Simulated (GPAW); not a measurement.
An input for GPAW 26.7.0 (CsH (Fm-3m)):

```python
import json
import numpy as np
from gpaw.mpi import world
from gpaw.response.g0w0 import G0W0

gw = G0W0('full.gpw',
    filename='gw',
    kpts=[0, 15],
    bands=(3, 7),
    ecut=60,
    nbands=68,
    integrate_gamma='WS',
    ppa=True)
gw.calculate()
res = {mode: {k: v for k, v in r.items() if k != 'sigma_eskwn'}
       for mode, r in gw.all_results.items()}

if world.rank == 0:
    with open('result.json', 'w') as f:
        json.dump(res, f, default=lambda x: x.tolist())
```

The database entry behind the starting cell differs from later determinations by our own check (0.1 to 0.3 % short, probably kX units), so it need not match the best structure at ambient conditions.

```sh
mpirun -n 4 gpaw python run.py
```

The stored states that it reads are on a 6×6×6 mesh. It takes space group Fm-3m (No. 225, cubic). The conventional cell has a = 6.376 Å, b = 6.376 Å, c = 6.376 Å, α = 90.00°, β = 90.00°, γ = 90.00°. Cs has 6 H at 3.19 Å nearest. H has 6 Cs at 3.19 Å nearest. Farther neighbours are not listed.

**Question.** How long will it take on 4 MPI ranks of Arm Neoverse V2, shared host, and how much memory?

It took 66 s; on shared hardware allow 33 s to 2.2 min. Peak host memory was 1.3 GiB.

The screening grows as filled bands × empty bands × pairs of k points, times the square of the screening basis for the matrix.

[Paths, hosts, dates, memory and timing lines, banners, echoed tables and standing remarks are left out of the program output.]

[Logs are printed without paths, hosts, clocks, repeated set-up lines and the standing remarks that a program may print on its own settings, such as how far it seeks lower states.]

[Runs of the session that timed out or met a known fault of the program may be left out.]

[Hosts, paths, dates, database ids (printed as entryN), source tags and the programs' standing remarks are cut or masked in the printed files.]
